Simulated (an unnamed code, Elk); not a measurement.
LuTlTeSe (R3m):

```
Tl Lu Te Se
1.0
     2.12573    1.22729    8.01400
    -2.12573    1.22729    8.01400
     0.00000   -2.45458    8.01400
Tl Lu Te Se
1 1 1 1
Direct
  0.99794 0.99794 0.99794
  0.50566 0.50566 0.50566
  0.76373 0.76373 0.76373
  0.23267 0.23267 0.23267
```

How large are the leading components of χ(2) far below the gap, by density functional theory with PBE, without spin-orbit coupling?

By program:

```tsv
component	Elk, PBE, without local fields, mesh 9×9×9 (pm/V)
xxy	25.3
xxz	45.7
zxx	31.3
```

Sizes are given without sign. The space group R3m has no centre of inversion. Far below the gap xxz and zxx should agree (Kleinman symmetry); where they don't, the sum isn't converged. A semilocal gap that is too small makes χ(2) too large.

Cells made by substitution are models, which may or may not match a known phase.

What the underlying runs cost (LuTlTeSe, 4 atoms), on shared hosts:

| program | run | level | k-mesh | cutoff | hardware | wall time |
| --- | --- | --- | --- | --- | --- | --- |
| unnamed code | cell relaxation | PBE | 6×6×6 | 420 eV | 4 threads of AMD EPYC (Zen 3) | 98 s |

Each time is that of one step. Some steps read the files of earlier runs, which need not all be listed here.

[Logs are printed without paths, hosts, clocks, repeated set-up lines and the standing remarks that a program may print on its own settings, such as how far it seeks lower states.]
